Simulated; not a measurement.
SiC (F-43m): refractive index against wavelength

The refractive index of SiC (F-43m) below the direct gap (4.55 eV on the mesh) is read from one computed spectrum, n = √(Re ε).

Cell: a, b, c = 3.082, 3.082, 3.082 Å (primitive vectors), 2 atoms.

Method: PBE, independent particles, k-mesh 10×10×10 with interpolation inside its cells, Gaussian parameter 0.1 eV.

Launch of the response step: `dft run input.yaml --threads 4 --pin off --max-ram 8192MiB --backend cpu --events-out ev --progress --plain --runs-dir out`. The run took 3 s, on 4 threads of Intel(R) Xeon(R) Processor @ 2.70GHz (shared host).

```
wavelength (nm)  photon energy E (eV)       n
           1064                 1.165  2.7128
            850                 1.459  2.7308
            700                 1.771  2.7553
            633                 1.959  2.7729
            532                 2.331  2.8151
            450                 2.755  2.8774
            405                 3.061       ?
```

In the single-oscillator model n² − 1 = E₀E_d/(E₀² − E²), so 1/(n² − 1) = E₀/E_d − E²/(E₀E_d) is linear in E².

Working, on the rows shown:

| x = E² (eV²) | y = 1/(n² − 1) |
| --- | --- |
| 1.35784 | 0.15725 |
| 2.12762 | 0.154864 |
| 3.13716 | 0.151706 |
| 3.83641 | 0.1495 |
| 5.43137 | 0.144409 |
| 7.59115 | 0.137373 |

Means: x̄ = 3.9136, ȳ = 0.14918. Σ(x − x̄)(y − ȳ) = -0.08343, Σ(x − x̄)² = 26.16. Slope = -0.08343 / 26.16 = -0.003189; intercept = ȳ − slope · x̄ = 0.16167. Turned back into n, the line misses the rows shown by at most 0.00075.

Q: Predict the last column of the withheld row from the fit.

A: At x = 9.3718 the line gives y = 0.13178, that is 2.9306. The run gave 2.9342, so the extrapolation is off by 0.0036, 1.6 % of the range in the table.

Refitted with all rows, the slope is -0.003222 and the intercept 0.16177. These give E₀ = √(intercept/−slope) = 7.09 eV and E_d = E₀/intercept = 43.8 eV; E₀ is 1.6 times the direct gap. The electronic limit at long wavelengths, without lattice vibrations, is n = √(1 + 1/intercept) = 2.680. Excitons are left out and so are local fields; PBE gaps are as a rule too small.

[Logs are printed without paths, hosts, clocks, repeated set-up lines and the standing remarks that a program may print on its own settings, such as how far it seeks lower states.]
